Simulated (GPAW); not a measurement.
## WO3 (P4/nmm): G0W0 on several meshes in GPAW

How does the mesh move the gap of WO3 (P4/nmm)?

Calculated with GPAW 26.7.0; LDA and many-body steps on it, plane waves.

The database entry behind the starting cell lists a temperature of 1200 K, so it need not match the best structure at ambient conditions.

### Step 1. Starting point

Symmetry: P4/nmm, No. 129, tetragonal system. The conventional cell has a = 5.303 Å, b = 5.303 Å, c = 3.935 Å, α = 90.00°, β = 90.00°, γ = 90.00°. Nearest to W lie 6 O at 1.73 to 2.21 Å. Nearest to O lie 2 W at 1.89 Å. Nearest to O lie 2 W at 1.73 to 2.21 Å. Farther neighbours and most contacts between anions are not listed.

Coordinates:

```xyz
8
Lattice="5.3031 0.0000 0.0000 0.0000 5.3031 0.0000 0.0000 0.0000 3.9348" Properties=species:S:1:pos:R:3 pbc="T T T"
W     2.6516    0.0000    3.6735
W     0.0000    2.6516    0.2613
O     1.3258    3.9773    0.0000
O     3.9773    3.9773    0.0000
O     3.9773    1.3258    0.0000
O     1.3258    1.3258    0.0000
O     2.6516    0.0000    1.9438
O     0.0000    2.6516    1.9910
```

The cell and positions come from the Crystallography Open Database and are kept as given unless a step says otherwise. Spin-orbit coupling is left out unless a step names it.

### Step 2. Empty states on the mesh, 2×2×4 mesh, 382 bands

This step: GPAW 26.7.0; DFT, LDA, plane waves, PAW.

The sums over transitions need many empty states on a uniform mesh; this step solves for them.

Contents of run.py:

```python
import json
import numpy as np
from gpaw.mpi import world
from gpaw import GPAW

calc = GPAW('gs.gpw').fixed_density(kpts={'size': (2, 2, 4), 'gamma': True},
    parallel={'domain': 1, 'band': 1},
    txt='nscf.txt')
calc.diagonalize_full_hamiltonian(nbands=382)
calc.write('full.gpw', mode='all')
res = {}
kpts = calc.get_ibz_k_points()
res['kpts'] = kpts
res['eigenvalues'] = [calc.get_eigenvalues(kpt=k) for k in range(len(kpts))]
res['n_electrons'] = calc.get_number_of_electrons()

if world.rank == 0:
    with open('result.json', 'w') as f:
        json.dump(res, f, default=lambda x: x.tolist())
```

Command:

```
> mpirun -n 4 gpaw python run.py
```

Numbers of over 12 decimals in the logs are rounded to 6 here.

The log of the run:

```text
Diagonalizing LCAO Hamiltonian
Converting LCAO to pw mode
convergence criteria:
- Maximum integral of absolute [eigenst]ate change: 4e-08 eV^2 / valence electron
maximum number of iterations: 100

SCF iterations
|iter     |     time |      energy | eigst |  dens |
|iter:   1|  |             | +0.46 |       |
|iter:   2|  |             | -0.90 |       |
|iter:   3|  |             | -1.80 |       |
[...]
|iter:  21|  |             | -7.01 |       |
|iter:  22|  |             | -7.17 |       |
|iter:  23|  |             | -7.74c|       |
SCF steps: 23
  __  _  _
 | _ |_)|_||  |
 |__||  | ||/\| - 26.7.0

Input parameters:
  mode=PW(ecut=600.0),
  convergence={'density': 1e-06, 'bands': -3},
  gpts=array([30, 30, 24]),
  kpts=MonkhorstPack(size=(2, 2, 4), gamma=True),
  maxiter=100,
  nbands=42,
  occupations=Occupations(name='fermi-dirac', width=0.001, fixmagmom=False),
  parallel={'domain': 1, 'band': 1},
  xc=XC(name='LDA')
Matrix size: 3704x3704
# Writing to full.gpw (mode='all')
  [... matrices ...]

timing:  # [seconds]
  Total: 108.632  # ━━━━━━━━━━━━━━━━━━━━━━━━━━━━━━━━━━━━━━━━━━━━━━━━━━━━━━━━━
```

The job ended after 2 min (4 MPI ranks of Arm Neoverse V2, shared host; peak memory 5.2 GiB).

Numbers from this step:

```
gap                                                           : 0.4828 eV
k of the valence top                                          : 0, 0, 0.5
k of the conduction bottom                                    : 0, 0, 0
least direct gap                                              : 0.4948 eV
k points computed                                             : 9
lowest point of the top converged band, above the valence top : 118.1640 eV
```

On this mesh the gap is 0.483 eV.

### Step 3. 2×2×4

Now the one-shot GW correction: screening in the RPA, then the self-energy of the levels asked for.

This step: G0W0 on LDA, plane waves, PAW.

Contents of run.py:

```python
import json
import numpy as np
from gpaw.mpi import world
from gpaw.response.g0w0 import G0W0

gw = G0W0('full.gpw',
    filename='gw',
    kpts=[0, 2],
    bands=(30, 34),
    ecut=78,
    nbands=173,
    integrate_gamma='WS',
    ppa=True)
gw.calculate()
res = {mode: {k: v for k, v in r.items() if k != 'sigma_eskwn'}
       for mode, r in gw.all_results.items()}

if world.rank == 0:
    with open('result.json', 'w') as f:
        json.dump(res, f, default=lambda x: x.tolist())
```

Command:

```
> mpirun -n 4 gpaw python run.py
```

The log of the run:

```text
Using integrator: PointIntegrator
FrequencyGridDescriptor(from 0.000+0.000j to 0.000+27.211j eV, 2 points)
Nonperiodic BCs:  [False False False]
Using integrator: PointIntegrator
FrequencyGridDescriptor(from 0.000+0.000j to 0.000+27.211j eV, 2 points)
Nonperiodic BCs:  [False False False]
  ___  _ _ _
 |   || | | |
 | | || | | |
 |__ ||_____|
 |___|

BZ k-points: Symmetries present (total): 8

  [... matrices ...]
16 k-points: 2 x 2 x 4 Monkhorst-Pack grid + [1/4,1/4,1/8]
9 k-points in the irreducible part of the Brillouin zone
       k-points in crystal coordinates                weights
   0:     0.00000000    0.00000000    0.00000000          1/16
   1:     0.00000000    0.00000000    0.25000000          2/16
   2:     0.00000000    0.00000000    0.50000000          1/16
   3:     0.50000000    0.00000000    0.00000000          2/16
   4:     0.50000000    0.00000000    0.25000000          4/16
   5:     0.50000000    0.00000000    0.50000000          2/16
   6:     0.50000000    0.50000000    0.00000000          1/16
   7:     0.50000000    0.50000000    0.25000000          2/16
   8:     0.50000000    0.50000000    0.50000000          1/16

Distributing spins, k-points and bands (1 x 2 x 4) over 4 processes
Number of blocks: 1

Quasi particle states:
k-points (IBZ indices): [0, 2]
Band range: (30, 34)
  [... matrices ...]
Computational parameters:
Plane wave cut-off: 78 eV
Number of bands: 173
Coulomb cutoff: None
Broadening: 0.1 eV

fxc modes: GW
Kernel: RPA
Using Godby-Needs plasmon-pole approximation:
  Fitting energy: i*E0, E0 = 1.000 Hartree
Summing all q:

Calculating screened Coulomb potential
No Coulomb truncation
FrequencyGridDescriptor(from 0.000+0.000j to 0.000+27.211j eV, 2 points)
Removing empty qpoint cache files...

Calculating chi0 body with:
    Ground state adapter containing:
    Number of spins: 1
    Number of kpoints: 16
    Number of irreducible kpoints: 9
    Number of completely occupied states: 32
    Number of partially occupied states: 32
    Occupied states memory: 10.546875 M / cpu

    Linear response parametrization:
    q_c: [0.0, 0.0, 0.0]
    Number of frequency points: 2
    Planewave cutoff: 78.0
    Number of bands: 173
    Number of planewaves: 161
    Broadening (eta): 1e-06
    comm.size: 4
    kncomm.size: 4
    blockcomm.size: 1

    Memory estimate of potentially large arrays:
        chi0_wGG: 0.791046 M / cpu
Integrating chi0 body.

Symmetries of q_c:
    Direct symmetries (Uq -> q): 8
    Indirect symmetries (TUq -> q): 8
In total 16 allowed symmetries.

  [... matrices ...]
9 groups of equivalent kpoints. 43.75% reduction.

Integral kind: response function
Integrating chi0 head and wings.

Symmetries of q_c:
    Direct symmetries (Uq -> q): 8
    Indirect symmetries (TUq -> q): 8
In total 16 allowed symmetries.

  [... matrices ...]
9 groups of equivalent kpoints. 43.75% reduction.

Integral kind: response function wings

Calculating chi0 body with:
    Ground state adapter containing:
    Number of spins: 1
    Number of kpoints: 16
    Number of irreducible kpoints: 9
    Number of completely occupied states: 32
    Number of partially occupied states: 32
    Occupied states memory: 10.546875 M / cpu

    Linear response parametrization:
[... the further q-points ...]

Results:
f:      Occupation numbers
eps:     KS-eigenvalues [eV]
vxc:     KS vxc [eV]
exx:     Exact exchange [eV]
sigma:   Self-energies [eV]
dsigma:  Self-energy derivatives
Z:       Renormalization factors
qp:      QP-energies [eV]

k-point 0 (0): (0.000, 0.000, 0.000)                GW
band       f     eps     vxc     exx   sigma  dsigma       Z      qp
                                                                   GW
  30   1.000   1.712 -21.137 -26.019   5.005  -0.321   0.757   1.805
  31   1.000   2.892 -21.675 -26.626   5.178  -0.324   0.755   3.063
  32   0.000   3.386 -20.522 -14.987  -3.680  -0.229   0.814   4.896
  33   0.000   4.409 -20.579 -15.528  -3.182  -0.238   0.808   5.919

k-point 1 (2): (0.000, 0.000, 0.500)                GW
band       f     eps     vxc     exx   sigma  dsigma       Z      qp
                                                                   GW
  30   1.000   2.531 -21.526 -26.208   4.918  -0.326   0.754   2.709
  31   1.000   2.904 -21.690 -26.643   5.180  -0.324   0.755   3.075
  32   0.000   3.400 -20.498 -14.952  -3.692  -0.229   0.814   4.909
  33   0.000   6.751 -23.043 -17.274  -3.471  -0.278   0.782   8.548
```

Wall time 51 s (4 MPI ranks); peak memory 1.6 GiB.

Numbers from this step:

```yaml
g0w0_gap_on_the_points_computed: 1.821 eV
least_direct_g0w0_gap_on_the_computed_points: 1.833 eV
z_at_the_valence_top: 0.7551
z_at_the_conduction_bottom: 0.8137
starting_gap_on_the_mesh: 0.4828 eV
k_of_the_valence_top: 0, 0, 0.5
k_of_the_conduction_bottom: 0, 0, 0
```

The gap on the mesh goes from 0.48 eV to 1.82 eV, a correction of +1.34 eV.

### Step 4. Empty states on the mesh, 2×2×2 mesh, 183 bands

This step: DFT, LDA, plane waves, PAW.

Contents of run.py:

```python
import json
import numpy as np
from gpaw.mpi import world
from gpaw import GPAW

calc = GPAW('gs.gpw').fixed_density(kpts={'size': (2, 2, 2), 'gamma': True},
    nbands=213,
    convergence={'bands': 183},
    txt='nscf.txt')
calc.write('full.gpw', mode='all')
res = {}
kpts = calc.get_ibz_k_points()
res['kpts'] = kpts
res['eigenvalues'] = [calc.get_eigenvalues(kpt=k) for k in range(len(kpts))]
res['n_electrons'] = calc.get_number_of_electrons()

if world.rank == 0:
    with open('result.json', 'w') as f:
        json.dump(res, f, default=lambda x: x.tolist())
```

Command:

```
> mpirun -n 4 gpaw python run.py
```

The log of the run:

```text
Diagonalizing LCAO Hamiltonian
Converting LCAO to pw mode
convergence criteria:
- Maximum integral of absolute [eigenst]ate change: 4e-08 eV^2 / valence electron
maximum number of iterations: 100

SCF iterations
|iter     |     time |      energy | eigst |  dens |
|iter:   1|  |             | +4.00 |       |
|iter:   2|  |             | +2.78 |       |
|iter:   3|  |             | +1.64 |       |
[...]
|iter:  11|  |             | -6.42 |       |
|iter:  12|  |             | -6.98 |       |
|iter:  13|  |             | -7.56c|       |
SCF steps: 13
  __  _  _
 | _ |_)|_||  |
 |__||  | ||/\| - 26.7.0

Input parameters:
  mode=PW(ecut=600.0),
  convergence={'bands': 183},
  gpts=array([30, 30, 24]),
  kpts=MonkhorstPack(size=(2, 2, 2), gamma=True),
  maxiter=100,
  nbands=213,
  occupations=Occupations(name='fermi-dirac', width=0.001, fixmagmom=False),
  parallel={},
  xc=XC(name='LDA')
# Writing to full.gpw (mode='all')
  [... matrices ...]

timing:  # [seconds]
  Total: 0.062  # ━━━━━━━━━━━━━━━━━━━━━━━━━━━━━━━━━━━━━━━━━━━━━━━━━━━━━━━━━━━
```

Run time: 34 s. Hardware: 4 MPI ranks; peak memory 0.89 GiB.

Numbers from this step:

| Quantity | Value |
| --- | --- |
| gap | 0.4828 eV |
| k of the valence top | 0, 0, 0.5 |
| k of the conduction bottom | 0, 0, 0 |
| least direct gap | 0.4948 eV |
| k points computed | 6 |
| lowest point of the top converged band, above the valence top | 65.5954 eV |

On this mesh the gap is 0.483 eV.

### Step 5. 2×2×2

This step: G0W0 on LDA, plane waves, PAW.

Contents of run.py:

```python
import json
import numpy as np
from gpaw.mpi import world
from gpaw.response.g0w0 import G0W0

gw = G0W0('full.gpw',
    filename='gw',
    kpts=[0, 1],
    bands=(30, 34),
    ecut=78,
    nbands=173,
    integrate_gamma='WS',
    ppa=True)
gw.calculate()
res = {mode: {k: v for k, v in r.items() if k != 'sigma_eskwn'}
       for mode, r in gw.all_results.items()}

if world.rank == 0:
    with open('result.json', 'w') as f:
        json.dump(res, f, default=lambda x: x.tolist())
```

Command:

```
> mpirun -n 4 gpaw python run.py
```

The log of the run:

```text
Using integrator: PointIntegrator
FrequencyGridDescriptor(from 0.000+0.000j to 0.000+27.211j eV, 2 points)
Nonperiodic BCs:  [False False False]
Using integrator: PointIntegrator
FrequencyGridDescriptor(from 0.000+0.000j to 0.000+27.211j eV, 2 points)
Nonperiodic BCs:  [False False False]
  ___  _ _ _
 |   || | | |
 | | || | | |
 |__ ||_____|
 |___|

BZ k-points: Symmetries present (total): 8

  [... matrices ...]
8 k-points: 2 x 2 x 2 Monkhorst-Pack grid + [1/4,1/4,1/4]
6 k-points in the irreducible part of the Brillouin zone
       k-points in crystal coordinates                weights
   0:     0.00000000    0.00000000    0.00000000          1/8
   1:     0.00000000    0.00000000    0.50000000          1/8
   2:     0.50000000    0.00000000    0.00000000          2/8
   3:     0.50000000    0.00000000    0.50000000          2/8
   4:     0.50000000    0.50000000    0.00000000          1/8
   5:     0.50000000    0.50000000    0.50000000          1/8

Distributing spins, k-points and bands (1 x 2 x 4) over 4 processes
Number of blocks: 1

Quasi particle states:
k-points (IBZ indices): [0, 1]
Band range: (30, 34)
  [... matrices ...]
Computational parameters:
Plane wave cut-off: 78 eV
Number of bands: 173
Coulomb cutoff: None
Broadening: 0.1 eV

fxc modes: GW
Kernel: RPA
Using Godby-Needs plasmon-pole approximation:
  Fitting energy: i*E0, E0 = 1.000 Hartree
Summing all q:

Calculating screened Coulomb potential
No Coulomb truncation
FrequencyGridDescriptor(from 0.000+0.000j to 0.000+27.211j eV, 2 points)
Removing empty qpoint cache files...

Calculating chi0 body with:
    Ground state adapter containing:
    Number of spins: 1
    Number of kpoints: 8
    Number of irreducible kpoints: 6
    Number of completely occupied states: 32
[...]
Number of frequency points: 2
    Planewave cutoff: 78.0
    Number of bands: 173
    Number of planewaves: 161
    Broadening (eta): 1e-06
    comm.size: 4
    kncomm.size: 4
    blockcomm.size: 1

    Memory estimate of potentially large arrays:
        chi0_wGG: 0.791046 M / cpu
Integrating chi0 body.

Symmetries of q_c:
    Direct symmetries (Uq -> q): 8
    Indirect symmetries (TUq -> q): 8
In total 16 allowed symmetries.

  [... matrices ...]
6 groups of equivalent kpoints. 25.0% reduction.

Integral kind: response function
Integrating chi0 head and wings.

Symmetries of q_c:
    Direct symmetries (Uq -> q): 8
    Indirect symmetries (TUq -> q): 8
In total 16 allowed symmetries.

  [... matrices ...]
6 groups of equivalent kpoints. 25.0% reduction.

Integral kind: response function wings

Calculating chi0 body with:
    Ground state adapter containing:
    Number of spins: 1
    Number of kpoints: 8
    Number of irreducible kpoints: 6
    Number of completely occupied states: 32
    Number of partially occupied states: 32
    Occupied states memory: 10.546875 M / cpu

    Linear response parametrization:
[... the further q-points ...]

Results:
f:      Occupation numbers
eps:     KS-eigenvalues [eV]
vxc:     KS vxc [eV]
exx:     Exact exchange [eV]
sigma:   Self-energies [eV]
dsigma:  Self-energy derivatives
Z:       Renormalization factors
qp:      QP-energies [eV]

k-point 0 (0): (0.000, 0.000, 0.000)                GW
band       f     eps     vxc     exx   sigma  dsigma       Z      qp
                                                                   GW
  30   1.000   1.712 -21.137 -26.017   5.048  -0.315   0.760   1.840
  31   1.000   2.892 -21.675 -26.621   5.220  -0.328   0.753   3.098
  32   0.000   3.386 -20.522 -14.982  -3.712  -0.228   0.814   4.875
[...]
k-point 1 (1): (0.000, 0.000, 0.500)                GW
band       f     eps     vxc     exx   sigma  dsigma       Z      qp
                                                                   GW
[...]
32   0.000   3.400 -20.498 -14.947  -3.724  -0.228   0.814   4.887
  33   0.000   6.751 -23.043 -17.313  -3.440  -0.267   0.789   8.558
```

The job ended after 25 s (4 MPI ranks; peak memory 1.4 GiB; 1.7 min of CPU time).

Numbers from this step:

| Property | Result |
| --- | --- |
| G0W0 gap on the points computed | 1.765 eV |
| least direct G0W0 gap on the computed points | 1.777 eV |
| Z at the valence top | 0.7533 |
| Z at the conduction bottom | 0.8142 |
| starting gap on the mesh | 0.4828 eV |
| k of the valence top | 0, 0, 0.5 |
| k of the conduction bottom | 0, 0, 0 |

Against G0W0 in GPAW (2×2×4 mesh, 173 bands, screening to 78 eV, Godby-Needs plasmon pole), the gap moves by −0.056 eV.

### Step 6. The runs together

Times are wall times on 4 MPI ranks of Arm Neoverse V2, shared host, good to a factor of about two.

```csv
run,mesh,bands,screening cutoff (eV),DFT gap (eV),gap on the mesh (eV),direct (eV),time
2×2×4,2×2×4,173,78,0.483,1.821,1.833,51 s
2×2×2,2×2×2,173,78,0.483,1.765,1.777,25 s
```

### Step 7. Summary of results

| Property | Result |
| --- | --- |
| 2×2×4 | 1.821 eV |
| 2×2×2 | 1.765 eV |
| known limits | not at the basis limit; no spin-orbit coupling; coarse k mesh |

In words: 2×2×2: −0.056 eV against 2×2×4. Bands and cutoff are finite, so the gap is not at the basis limit. The miss can reach some tenths of an eV and take either sign; the mesh is an error of its own. These stock PAW sets were not made for GW; the filled d or f shell of W lies in the frozen core, which bears on start and correction. In the G0W0 runs levels were corrected at 2 k points alone, so a gap called «on the mesh» is the least over those, and an edge elsewhere would be missed. The 2×2×4 mesh is coarse for this cell, which bears on the long-range parts of exchange and screening. Mesh or cutoff lie under what a gap needs, so these runs test behaviour and cost; their gaps are not to be quoted. The many-body steps are scalar-relativistic: spin-orbit coupling is not in them.

[Paths, hosts, dates, memory and timing lines, banners, echoed tables and standing remarks are left out of the program output.]

[Logs are printed without paths, hosts, clocks, repeated set-up lines and the standing remarks that a program may print on its own settings, such as how far it seeks lower states.]

[Runs of the session that timed out or met a known fault of the program may be left out.]

[Hosts, paths, dates, database ids (printed as entryN), source tags and the programs' standing remarks are cut or masked in the printed files.]
